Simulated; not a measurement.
# Collinear magnetic orders of KVF3

Wanted: the moments of KVF3 and the energy of each order that was tried.

Calculated with an electronic-structure code; r²SCAN with U = 1.6 eV on V d; plane-wave spin-polarised DFT, collinear, default PAW files, self-consistent single point.

### Step 1. Set-up

The structure is cubic, space group Pm-3m (No. 221). The conventional cell has a = 4.131 Å, b = 4.131 Å, c = 4.131 Å, α = 90.00°, β = 90.00°, γ = 90.00°. Nearest to K lie 12 F at 2.92 Å. Nearest to V lie 6 F at 2.07 Å. Nearest to F lie 2 V at 2.07 Å and 4 K at 2.92 Å. Farther neighbours and most contacts between anions are not listed.

### Step 2. Order 1, typed as ferro +

The first start has every moment pointing the same way.

Contents of input.yaml:

```yaml
crystal:
  lattice:
    - [4.131, 0.0, 0.0]
    - [0.0, 4.131, 0.0]
    - [0.0, 0.0, 4.131]
  atoms:
    - { symbol: K, position: [0.0, 0.0, 0.0] }
    - { symbol: V, position: [0.5, 0.5, 0.5], spin: 2.0 }
    - { symbol: F, position: [0.5, 0.5, 0.0] }
    - { symbol: F, position: [0.0, 0.5, 0.5] }
    - { symbol: F, position: [0.5, 0.0, 0.5] }
magnetization:
  spin_polarized: true
kpoints:
  mp_grid: { grid: [8, 8, 8] }
hamiltonian:
  xc: r2scan
  hubbard:
    sites: [{ species: V, l: d, u_eff: 1.6 }]
    projectors: ortho-atomic
scf:
  occupations: { method: fermi_dirac, width: 0.05 }
checkpoint:
  write: ground.run
  compress: false
  write_wavefunctions: false
  write_every: 100000
```

The run is started by

```console
> dft run input.yaml --threads 4 --pin off --max-ram 8192MiB --backend cpu --events-out ev --progress --plain --runs-dir out
```

Numbers of over 12 decimals in the logs are rounded to 6 here.

The log of the run:

```text
Engine: dft, aarch64-unknown-linux-gnu
Pseudopotentials: kind: paw
Pseudopotential: K, paw, valence charge 9, recommended cutoff 500 eV (meta_gga), K.paw
Pseudopotential: V, paw, valence charge 13, recommended cutoff 500 eV (meta_gga), V.paw
Pseudopotential: F, paw, valence charge 7, recommended cutoff 500 eV (meta_gga), F.paw
Functional definition: r2SCAN
  parameter k0 = 0.174
  parameter k1 = 0.065
  parameter a1 = 4.9479
  exchange = r2scan_x(k0 = k0, k1 = k1, a1 = a1)
  correlation = r2scan_c
Crystal: 5 atoms, lattice volume = 70.496 Å³
Basis set: ecut = 500 eV, 1791 PW (Γ), exchange–correlation on 128×128×128 points (64 copies of the dense FFT grid, shifted against one another)
Bands: 28, of which v1, the nominal top of the filled ones, is band 22 counted from 1 (21 counted from 0)
Symmetry: 48 space group operations
Space group: Pm-3m (ITA 221), of the structure as read, at distance tolerance 4.1e-5 Å
Magnetic group: BNS 221.92 (UNI 1594), of the structure as read, at distance tolerance 4.1e-5 Å
k-points: 35 of 512
Non-local potential: K, projectors of the file, l = 0: 3, l = 1: 2, l = 2: 2
Non-local potential: V, projectors of the file, l = 0: 3, l = 1: 2, l = 2: 3, l = 3: 1
Non-local potential: F, projectors of the file, l = 0: 2, l = 1: 2, l = 2: 1
PAW form: soft (Blöchl's): semilocal exchange-correlation on the pseudo side does not see the compensation charge
PAW frozen core: K, regenerated for the run's functional (the file was generated under x = pbe(κ = 0.804, μ = 0.219515), c = pbe(β = 0.066725))
PAW frozen core: V, regenerated for the run's functional (the file was generated under x = pbe(κ = 0.804, μ = 0.219515), c = pbe(β = 0.066725))
PAW frozen core: F, regenerated for the run's functional (the file was generated under x = pbe(κ = 0.804, μ = 0.219515), c = pbe(β = 0.066725))
PAW one-centre angular grid: K, 302 points (default); XC on 160 Gauss nodes
PAW one-centre angular grid: V, 590 points (default); XC on 160 Gauss nodes
PAW one-centre angular grid: F, 302 points (default); XC on 160 Gauss nodes
Initial density: superposition of atomic densities (chi_scale 0.1, normalization cell, long waves kept (reshape's long-wave potential 0.00 eV rms))
Starting moments: Σ|m| = 2 μB on 1 of 5 sites
Initial wavefunctions: pseudopotential atomic-orbital guess
Functional: x = r2scan, c = r2scan; τ floored in thin density (d = 2e-4 eV/Å³)
SCF iter   1: F=—  HF=-6900.708160 eV  |F-HF|=—  |Δ(HF+E_count)|=         —  Δρ=1.61e-1 (↑1.61e-1 ↓9.78e-2)  dr2=4.28e1  dr2_τ=3.07e-1  dr2_m=1.42e0  M=3.000 μB ∫|m|=3.276 μB  β_m=1.00  ethr=3.10e-3  ⟨swp⟩=6.3  Hψ=8272  notcnv=0
preconditioner: auto → Kerker (q_TF=auto, 2.513 Å⁻¹)  [metal: Δε(μ)=0.012 eV  Ē_g=12.873 eV  σ=0.050 eV  W_gap=0.06  n_scr=18 (ndim 8)  ℏωp=25.4 eV  f_vac=0.000  D(μ)=4.64/eV (n_scr^D=56)]
spin=Collinear: Kerker preconditioning applied to the charge; magnetization (m = ρ↑ − ρ↓) channel mixes plain (no charge-response kernel on spin).
SCF iter   2: F=—  HF=-6894.257369 eV  |F-HF|=—  |Δ(HF+E_count)|=    6.45e0  Δρ=4.42e-2 (↑4.42e-2 ↓2.95e-2)  dr2=3.80e0  dr2_τ=1.08e-1  dr2_m=1.44e-1  M=3.000 μB ∫|m|=3.123 μB  β_m=1.00  ethr=3.10e-3  ⟨swp⟩=3.0  Hψ=4665  notcnv=0  defer=106  κ⁻¹=1.0e0(r=1)
preconditioner: auto → Resta (q_TF=auto, 2.513 Å⁻¹)  ε∞=3.9  [insulator: Δε(μ)=0.450 eV  Ē_g=15.027 eV  σ=0.050 eV  W_gap=0.98  n_scr=18 (ndim 8)  ℏωp=25.4 eV  f_vac=0.001  D(μ)=0.03/eV (n_scr^D=0)  ε∞_Penn≈3.9]
spin=Collinear: Resta preconditioning applied to the charge; magnetization (m = ρ↑ − ρ↓) channel mixes plain (no charge-response kernel on spin).
SCF iter   3: F=—  HF=-6894.525144 eV  |F-HF|=—  |Δ(HF+E_count)|=   2.68e-1  Δρ=2.36e-2 (↑2.36e-2 ↓1.69e-2)  dr2=1.15e0  dr2_τ=1.11e-2  dr2_m=2.25e-2  M=3.000 μB ∫|m|=3.069 μB  β_m=1.00  ethr=3.10e-3  ⟨swp⟩=2.6  Hψ=3849  notcnv=0  defer=109  κ⁻¹=5.1e-3(r=2)
SCF iter   4: F=—  HF=-6894.767913 eV  |F-HF|=—  |Δ(HF+E_count)|=   2.43e-1  Δρ=1.37e-2 (↑1.37e-2 ↓7.97e-3)  dr2=1.69e-1  dr2_τ=1.00e-2  dr2_m=1.21e-2  M=3.000 μB ∫|m|=3.046 μB  β_m=1.20  ethr=2.68e-3  ⟨swp⟩=3.5  Hψ=4664  notcnv=0  defer=96
Mixer restart at iter 4: flushing history
spin-set hold released at iteration 4 (site moments contracting): the magnetisation degrees of freedom join the quasi-Newton model from the next iteration; the mixer history was flushed
SCF iter   5: F=—  HF=-6894.984372 eV  |F-HF|=—  |Δ(HF+E_count)|=   2.16e-1  Δρ=6.77e-3 (↑5.84e-3 ↓6.77e-3)  dr2=6.23e-2  dr2_τ=2.04e-3  dr2_m=4.35e-4  M=3.000 μB ∫|m|=3.046 μB  β_m=1.20  ethr=3.92e-4  ⟨swp⟩=2.5  Hψ=3373  notcnv=0  defer=119  κ⁻¹=1.0e0(r=1)
SCF iter   6: F=—  HF=-6895.127056 eV  |F-HF|=—  |Δ(HF+E_count)|=   1.43e-1  Δρ=2.30e-3 (↑2.27e-3 ↓2.30e-3)  dr2=8.66e-3  dr2_τ=3.01e-4  dr2_m=1.85e-4  M=3.000 μB ∫|m|=3.041 μB  β_m=1.20  ethr=1.45e-4  ⟨swp⟩=3.2  Hψ=3759  notcnv=0  defer=119  κ⁻¹=1.5e-1(r=2)
SCF iter   7: F=—  HF=-6895.156186 eV  |F-HF|=—  |Δ(HF+E_count)|=   2.91e-2  Δρ=1.19e-3 (↑1.18e-3 ↓1.19e-3)  dr2=2.89e-3  dr2_τ=8.58e-5  dr2_m=2.43e-5  M=3.000 μB ∫|m|=3.039 μB  β_m=1.20  ethr=2.01e-5  ⟨swp⟩=2.1  Hψ=3211  notcnv=0  defer=122  κ⁻¹=2.5e-2(r=3)
SCF iter   8: F=—  HF=-6895.161395 eV  |F-HF|=—  |Δ(HF+E_count)|=   5.21e-3  Δρ=4.41e-4 (↑4.41e-4 ↓4.33e-4)  dr2=5.34e-4  dr2_τ=1.09e-5  dr2_m=4.45e-6  M=3.000 μB ∫|m|=3.037 μB  β_m=1.20  ethr=6.72e-6  ⟨swp⟩=2.0  Hψ=3580  notcnv=0  defer=122  κ⁻¹=2.3e-3(r=4)
SCF iter   9: F=—  HF=-6895.161593 eV  |F-HF|=—  |Δ(HF+E_count)|=   1.98e-4  Δρ=2.82e-4 (↑2.72e-4 ↓2.82e-4)  dr2=2.20e-4  dr2_τ=4.32e-6  dr2_m=5.04e-7  M=3.000 μB ∫|m|=3.037 μB  β_m=1.20  ethr=1.24e-6  ⟨swp⟩=2.0  Hψ=3086  notcnv=0  defer=122  κ⁻¹=4.0e-4(r=5)
SCF iter  10: F=—  HF=-6895.161853 eV  |F-HF|=—  |Δ(HF+E_count)|=   2.60e-4  Δρ=8.96e-5 (↑7.57e-5 ↓8.96e-5)  dr2=9.99e-6  dr2_τ=4.45e-7  dr2_m=5.08e-7  M=3.000 μB ∫|m|=3.037 μB  β_m=1.20  ethr=5.11e-7  ⟨swp⟩=2.0  Hψ=3028  notcnv=0  defer=122  κ⁻¹=6.5e-5(r=6)
SCF iter  11: F=—  HF=-6895.161872 eV  |F-HF|=—  |Δ(HF+E_count)|=   1.88e-5  Δρ=4.57e-5 (↑4.57e-5 ↓4.31e-5)  dr2=2.44e-6  dr2_τ=1.08e-7  dr2_m=5.15e-8  M=3.000 μB ∫|m|=3.037 μB  β_m=1.20  ethr=2.32e-8  ⟨swp⟩=2.1  Hψ=3029  notcnv=0  defer=122  κ⁻¹=1.8e-5(r=7)
SCF iter  12: F=—  HF=-6895.161874 eV  |F-HF|=—  |Δ(HF+E_count)|=   2.15e-6  Δρ=2.13e-5 (↑2.13e-5 ↓2.01e-5)  dr2=6.72e-7  dr2_τ=1.49e-8  dr2_m=4.56e-9  M=3.000 μB ∫|m|=3.037 μB  β_m=1.20  ethr=5.68e-9  ⟨swp⟩=2.0  Hψ=3279  notcnv=0  defer=122  κ⁻¹=1.4e-6(r=8)
SCF iter  13: F=—  HF=-6895.161874 eV  |F-HF|=—  |Δ(HF+E_count)|=   2.68e-7  Δρ=1.18e-5 (↑1.11e-5 ↓1.18e-5)  dr2=2.20e-7  dr2_τ=4.93e-9  dr2_m=3.38e-9  M=3.000 μB ∫|m|=3.037 μB  β_m=1.20  ethr=1.56e-9  ⟨swp⟩=2.2  Hψ=2614  notcnv=0  defer=122  κ⁻¹=1.4e-6(r=8)
SCF iter  14: F=-6895.161874 eV  HF=-6895.161874 eV  |F-HF|=1.62e-8  |Δ(HF+E_count)|=   1.46e-7  Δρ=3.03e-6 (↑3.02e-6 ↓3.03e-6)  dr2=1.77e-8  dr2_τ=5.20e-10  dr2_m=8.18e-11  M=3.000 μB ∫|m|=3.037 μB  ethr=2.33e-10  ⟨swp⟩=8.3  Hψ=6704  notcnv=0
SCF 1 converged in 14 iterations: F = -6895.161874 eV  dr2 = 1.77e-8
  greatest PAW one-centre occupation: 1.006 electrons in one spin orbital (limit 2), on the V atom at site 1 (counted from 0), in its partial waves of l = 1
this state was not tested for a lower state beside it, because the mixer in use, unlike msr1, does not test its closes by its own steps (another_mixer; see scf.mixing.algorithm and scf.lower_state_search)
SCF converged after 14 iterations
Magnetization: 3.0000 μB (23.0000 up, 20.0000 down)
Absolute magnetization: 3.0361 μB (∫|ρ↑−ρ↓|, with the PAW one-centre terms)
Spin contamination: 0.0031 ħ² per cell (⟨S²⟩ above its minimum at these occupations)
Per-site moments (μB) at R_I (Å): [(0.00212643, 1.204936), (2.265756, 0.85201875), (0.028970, 0.85201875), (0.028970, 0.85201875), (0.028970, 0.85201875)]
Free energy (F): -6895.161874 eV
Harris-Foulkes:  -6895.161874 eV  (|F-HF|=1.62e-8)
Internal energy: -6895.161874 eV  (E = F + TS)
E sigma→0 (E₀):  -6895.161874 eV
Fermi energy:    9.048628 eV
--- Per-component energies (eV) ---
  E_band       = -450.627696
  E_kinetic    = 1215.459952
  E_local      = -3694.422918  (includes V_loc(G=0)·N_el)
  E_nonlocal   = 195.099143
  E_hartree    = 1475.841375
  E_xc         = -498.102953
  E_vxc        = -718.522023  (∫ρ·V_xc dr)
  E_hubbard    = 0.382835  (on-site DFT+U / exact-exchange correction)
  E_vhub       = -2.038615  (the Hubbard potential's part of the band-sum identity)
  E_paw        = -2525.075149  (= ΣΔE_a)
  E_vpaw       = -447.034906  (= ΣTr[D̂ρ^β])
  E_aug_tail   = 0.003432  (compensation charges beyond the density's cutoff)
  E_vtau       = 49.146126  (kinetic-family band-sum trace: ∫τ·v_τ [+ j·A + Jᵃ·Aᵃ] dr)
  E_ewald      = -3063.791452
  E_core_change = -0.556141  (= ΣΔE_core)
  E_smearing   = -0.000000  (= −TS)
  E_closure    = -0.000000  (closes the sum)
  Σ components = -6895.161874   (vs F -6895.161874, Δ=0.00e0)
Occupation matrices written to <dir>
```

Elapsed: 6.2 s, on 4 threads of Arm Neoverse V2, shared host; peak memory 0.66 GiB; 23 s of CPU time.

The column dr2 measures how far the density is from self-consistency, as an energy; F and HF (Harris–Foulkes) agree once it is small.

Site moment by atom:

```csv
atom,site moment (μB)
K1,0.00
V2,2.27
F3,0.03
F4,0.03
F5,0.03
```

The run ends ferromagnetic, with moments up to 2.27 μB.

### Step 3. Run 2 (antiferro q=(1/2,1/2,1/2) +−)

Wavevectors q are in fractions of the reciprocal vectors of the first cell as typed.

Opposed moments come next; the k mesh has the same density, so that energies compare.

To compare like with like, the orbital state of the lowest run so far is carried over.

This order needs a doubled cell of 10 atoms.

Contents of input.yaml:

```yaml
crystal:
  lattice:
    - [8.262, 0.0, 0.0]
    - [4.131, 4.131, 0.0]
    - [4.131, 0.0, 4.131]
  atoms:
    - { symbol: K, position: [0.0, 0.0, 0.0] }
    - { symbol: K, position: [0.5, 0.0, 0.0] }
    - { symbol: V, position: [0.75, 0.5, 0.5], spin: 2.0 }
    - { symbol: V, position: [0.25, 0.5, 0.5], spin: -2.0 }
    - { symbol: F, position: [0.0, 0.5, 0.0] }
    - { symbol: F, position: [0.5, 0.5, 0.0] }
    - { symbol: F, position: [0.5, 0.5, 0.5] }
    - { symbol: F, position: [0.0, 0.5, 0.5] }
    - { symbol: F, position: [0.0, 0.0, 0.5] }
    - { symbol: F, position: [0.5, 0.0, 0.5] }
magnetization:
  spin_polarized: true
kpoints:
  mp_grid: { grid: [4, 8, 8] }
hamiltonian:
  xc: r2scan
  hubbard:
    occupation_matrices:
      a1_more:
        matrix:
          - [0.1071, 0.0, 0.0, 0.0, 0.0]
          - [0.0, 0.9969, 0.0, 0.0, 0.0]
          - [0.0, 0.0, 0.9969, 0.0, 0.0]
          - [0.0, 0.0, 0.0, 0.1071, 0.0]
          - [0.0, 0.0, 0.0, 0.0, 0.9969]
      a1_less:
        matrix:
          - [0.0959, 0.0, 0.0, 0.0, 0.0]
          - [0.0, 0.0362, 0.0, 0.0, 0.0]
          - [0.0, 0.0, 0.0362, 0.0, 0.0]
          - [0.0, 0.0, 0.0, 0.0959, 0.0]
          - [0.0, 0.0, 0.0, 0.0, 0.0362]
    sites:
      - { site: 2, l: d, u_eff: 1.6, starting_ns: [{ spin: up, occupation_matrix: a1_more }, { spin: down, occupation_matrix: a1_less }] }
      - { site: 3, l: d, u_eff: 1.6, starting_ns: [{ spin: up, occupation_matrix: a1_less }, { spin: down, occupation_matrix: a1_more }] }
    projectors: ortho-atomic
scf:
  occupations: { method: fermi_dirac, width: 0.05 }
  lower_state_search: "off"
checkpoint:
  write: ground.run
  compress: false
  write_wavefunctions: false
  write_every: 100000
```

The log of the run:

```text
[...]
Crystal: 10 atoms, lattice volume = 140.992 Å³
Basis set: ecut = 500 eV, 3527 PW (Γ), exchange–correlation on 256×180×180 points (64 copies of the dense FFT grid, shifted against one another)
Bands: 55, of which v1, the nominal top of the filled ones, is band 43 counted from 1 (42 counted from 0)
Symmetry: 48 space group operations
[...]
k-points: 19 of 256
[...]
Starting moments: Σ|m| = 4 μB on 2 of 10 sites
Starting magnetic order: antiferromagnet; a translation exchanges its spin sublattices: spin-degenerate at every k-point
[...]
SCF iter   1: F=-13736.052190 eV  HF=-13802.235840 eV  |F-HF|=6.62e1  |Δ(HF+E_count)|=         —  Δρ=1.25e-1 (↑1.25e-1 ↓1.25e-1)  dr2=7.44e1  dr2_τ=5.34e-1  dr2_m=2.20e0  M=0.000 μB ∫|m|=5.906 μB  β_m=1.00  ethr=3.10e-3  ⟨swp⟩=7.1  Hψ=4122  notcnv=0  defer=4
[...]
SCF iter  14: F=-13790.389487 eV  HF=-13790.389487 eV  |F-HF|=3.59e-8  |Δ(HF+E_count)|=   1.00e-7  Δρ=1.73e-6 (↑1.73e-6 ↓1.73e-6)  dr2=8.86e-9  dr2_τ=3.93e-10  dr2_m=9.10e-10  M=0.000 μB ∫|m|=5.946 μB  ethr=2.79e-11  ⟨swp⟩=2.0  Hψ=1938  notcnv=0
SCF 1 converged in 14 iterations: F = -13790.389487 eV  dr2 = 8.86e-9
[...]
SCF converged after 14 iterations
Magnetization: 0.0000 μB (43.0000 up, 43.0000 down)
Absolute magnetization: 5.9339 μB (∫|ρ↑−ρ↓|, with the PAW one-centre terms)
[...]
Per-site moments (μB) at R_I (Å): [(-3.203279419211748e-16, 1.204936), (3.2032794192117474e-16, 1.204936), (2.259856, 0.85201875), (-2.259856, 0.85201875), (6.910213189007024e-17, 0.85201875), (-6.91021318900703e-17, 0.85201875), (5.690663649358907e-17, 0.85201875), (-7.908942732676538e-17, 0.85201875), (1.8649997346966166e-17, 0.85201875), (-1.864999734696626e-17, 0.85201875)]
Free energy (F): -13790.389487 eV
[...]
Internal energy: -13790.389487 eV  (E = F + TS)
E sigma→0 (E₀):  -13790.389487 eV
Fermi energy:    8.952528 eV
[...]
--- Specified on-site occupations, and those of the state reported ---
  electrons in the specified blocks: 7.0106 specified, 7.0219 found
  site 3 (l=d) ↑: largest change of an orbital's occupation 0.0031; electrons 0.3004 specified, 0.3072 found; spectral distance 0.0057
  site 2 (l=d) ↓: largest change of an orbital's occupation 0.0031; electrons 0.3004 specified, 0.3072 found; spectral distance 0.0057
[...]
Occupation matrices written to <dir>
```

It took 13 s on 4 threads; peak memory 1.3 GiB; 51 s of CPU time.

Site moment by atom:

```csv
atom,site moment (μB)
K1,0.00
K2,0.00
V3,2.26
V4,-2.26
F5,0.00
F6,0.00
F7,0.00
F8,0.00
F9,0.00
F10,0.00
```

The run ends antiferromagnetic, with moments up to 2.26 μB, 6.57 meV an atom below the first run in free energy.

### Step 4. Order 3, typed as antiferro q=(0,0,1/2) +−

A self-consistent run from these starting moments shows which magnetic state they lead to.

The shells start from the occupation matrices of the lowest run so far, in the hope that the orders share one orbital state.

The cell is doubled to 10 atoms to hold this order.

This run holds the same structure in another cell (a 8.262 → 4.131 Å, b 5.842 → 4.131 Å, c 5.842 → 8.262 Å, α 60.0 → 90.0°, β 45.0 → 90.0°, γ 45.0 → 90.0°).

Contents of input.yaml:

```yaml
crystal:
  lattice:
    - [4.131, 0.0, 0.0]
    - [0.0, 4.131, 0.0]
    - [0.0, 0.0, 8.262]
  atoms:
    - { symbol: K, position: [0.0, 0.0, 0.0] }
    - { symbol: K, position: [0.0, 0.0, 0.5] }
    - { symbol: V, position: [0.5, 0.5, 0.25], spin: 2.0 }
    - { symbol: V, position: [0.5, 0.5, 0.75], spin: -2.0 }
    - { symbol: F, position: [0.5, 0.5, 0.0] }
    - { symbol: F, position: [0.5, 0.5, 0.5] }
    - { symbol: F, position: [0.0, 0.5, 0.25] }
    - { symbol: F, position: [0.0, 0.5, 0.75] }
    - { symbol: F, position: [0.5, 0.0, 0.25] }
    - { symbol: F, position: [0.5, 0.0, 0.75] }
magnetization:
  spin_polarized: true
kpoints:
  mp_grid: { grid: [8, 8, 4] }
hamiltonian:
  xc: r2scan
  hubbard:
    occupation_matrices:
      a1_more:
        matrix:
          - [0.1086, 0.0, 0.0, 0.0, 0.0]
          - [0.0, 0.9955, 0.0, 0.0, 0.0]
          - [0.0, 0.0, 0.9955, 0.0, 0.0]
          - [0.0, 0.0, 0.0, 0.1086, 0.0]
          - [0.0, 0.0, 0.0, 0.0, 0.9955]
      a1_less:
        matrix:
          - [0.0946, 0.0, 0.0, 0.0, 0.0]
          - [0.0, 0.0393, 0.0, 0.0, 0.0]
          - [0.0, 0.0, 0.0393, 0.0, 0.0]
          - [0.0, 0.0, 0.0, 0.0946, 0.0]
          - [0.0, 0.0, 0.0, 0.0, 0.0393]
    sites:
      - { site: 2, l: d, u_eff: 1.6, starting_ns: [{ spin: up, occupation_matrix: a1_more }, { spin: down, occupation_matrix: a1_less }] }
      - { site: 3, l: d, u_eff: 1.6, starting_ns: [{ spin: up, occupation_matrix: a1_less }, { spin: down, occupation_matrix: a1_more }] }
    projectors: ortho-atomic
scf:
  occupations: { method: fermi_dirac, width: 0.05 }
  lower_state_search: "off"
checkpoint:
  write: ground.run
  compress: false
  write_wavefunctions: false
  write_every: 100000
```

The log of the run:

```text
[...]
Crystal: 10 atoms, lattice volume = 140.992 Å³
Basis set: ecut = 500 eV, 3591 PW (Γ), exchange–correlation on 128×128×256 points (64 copies of the dense FFT grid, shifted against one another)
Bands: 55, of which v1, the nominal top of the filled ones, is band 43 counted from 1 (42 counted from 0)
Symmetry: 16 space group operations
[...]
k-points: 45 of 256
[...]
Free energy (F): -13790.345709 eV
[...]
Internal energy: -13790.345709 eV  (E = F + TS)
E sigma→0 (E₀):  -13790.345709 eV
Fermi energy:    9.100680 eV
[...]
--- Specified on-site occupations, and those of the state reported ---
  electrons in the specified blocks: 7.0216 specified, 7.0145 found
[...]
Occupation matrices written to <dir>
[key lines of the parts left out:]
SCF converged after 14 iterations
Magnetization: 0.0000 μB (43.0000 up, 43.0000 down)
```

Run time: 17 s. Hardware: 4 threads; peak memory 1.3 GiB.

Site moment by atom:

```csv
atom,site moment (μB)
K1,0.00
K2,0.00
V3,2.26
V4,-2.26
F5,0.00
F6,0.00
F7,0.03
F8,-0.03
F9,0.03
F10,-0.03
```

The run ends antiferromagnetic, with moments up to 2.26 μB, 2.20 meV an atom below the first run in free energy.

[end of part 1 of 2]

[Logs and program files are shortened in this print: banners, set-up blocks, solver, clock and traceback lines can be left out without a mark of their own.]

[Logs are printed without paths, hosts, clocks, repeated set-up lines and the standing remarks that a program may print on its own settings, such as how far it seeks lower states.]

[Hosts, paths, dates, database ids (printed as entryN), source tags and the programs' standing remarks are cut or masked in the printed files.]

[Where a cell is said to come from a database of computed structures, the database is the Materials Project.]
